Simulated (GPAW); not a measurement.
```python
from gpaw.response.df import DielectricFunction

df = DielectricFunction('full.gpw', frequencies={'type': 'nonlinear', 'domega0': 0.03, 'omega2': 8},
                        ecut=50,
                        eta=0.15,
                        nbands=74,
                        eshift=0.4,
                        txt='df.txt')
for direction in ['x', 'z']:
    df.get_dielectric_function(xc='RPA', direction=direction, filename=f'df_{direction}.csv')
# title: MoS2: optical spectrum from first principles
# method: DFT, PBE, plane-wave PAW (GPAW data sets), scalar-relativistic, RPA, optical limit
# program: GPAW 26.7.0
# settings: response mesh 12×12×3, line width 0.15 eV, scissors 0.4 eV, local field cutoff 50 eV, cutoff 500 eV, RPA kernel
# cost: 1 run, 96 s in all on 1 thread of Arm Neoverse N1, shared host (the runs of this entry)
# notes: The database entry behind the starting cell differs from later determinations by our own check (about 0.3 % long). In this version of GPAW the matrix elements of the optical limit are incomplete, which can lower ε − 1 by up to a tenth where first-row anions or d states rule, and shift it by more in d metals. Excitons and phonon-assisted transitions are missing. Distinct maxima of Im ε, read by a parabola through the highest points, lie at 3.34 eV (22), 4.48 eV (15) and 10.98 eV (4.1) for E ∥ x.
# electronic dielectric constant ε∞, mean over x, y and z (by symmetry where fewer were run) (RPA): 10.2
# main peak of Im epsilon, first axis: 3.34 eV
```

[Machine, clock and banner lines and Python warnings are left out of the logs.]

[Logs are printed without paths, hosts, clocks, repeated set-up lines and the standing remarks that a program may print on its own settings, such as how far it seeks lower states.]

[Hosts, paths, dates, database ids (printed as entryN), source tags and the programs' standing remarks are cut or masked in the printed files.]
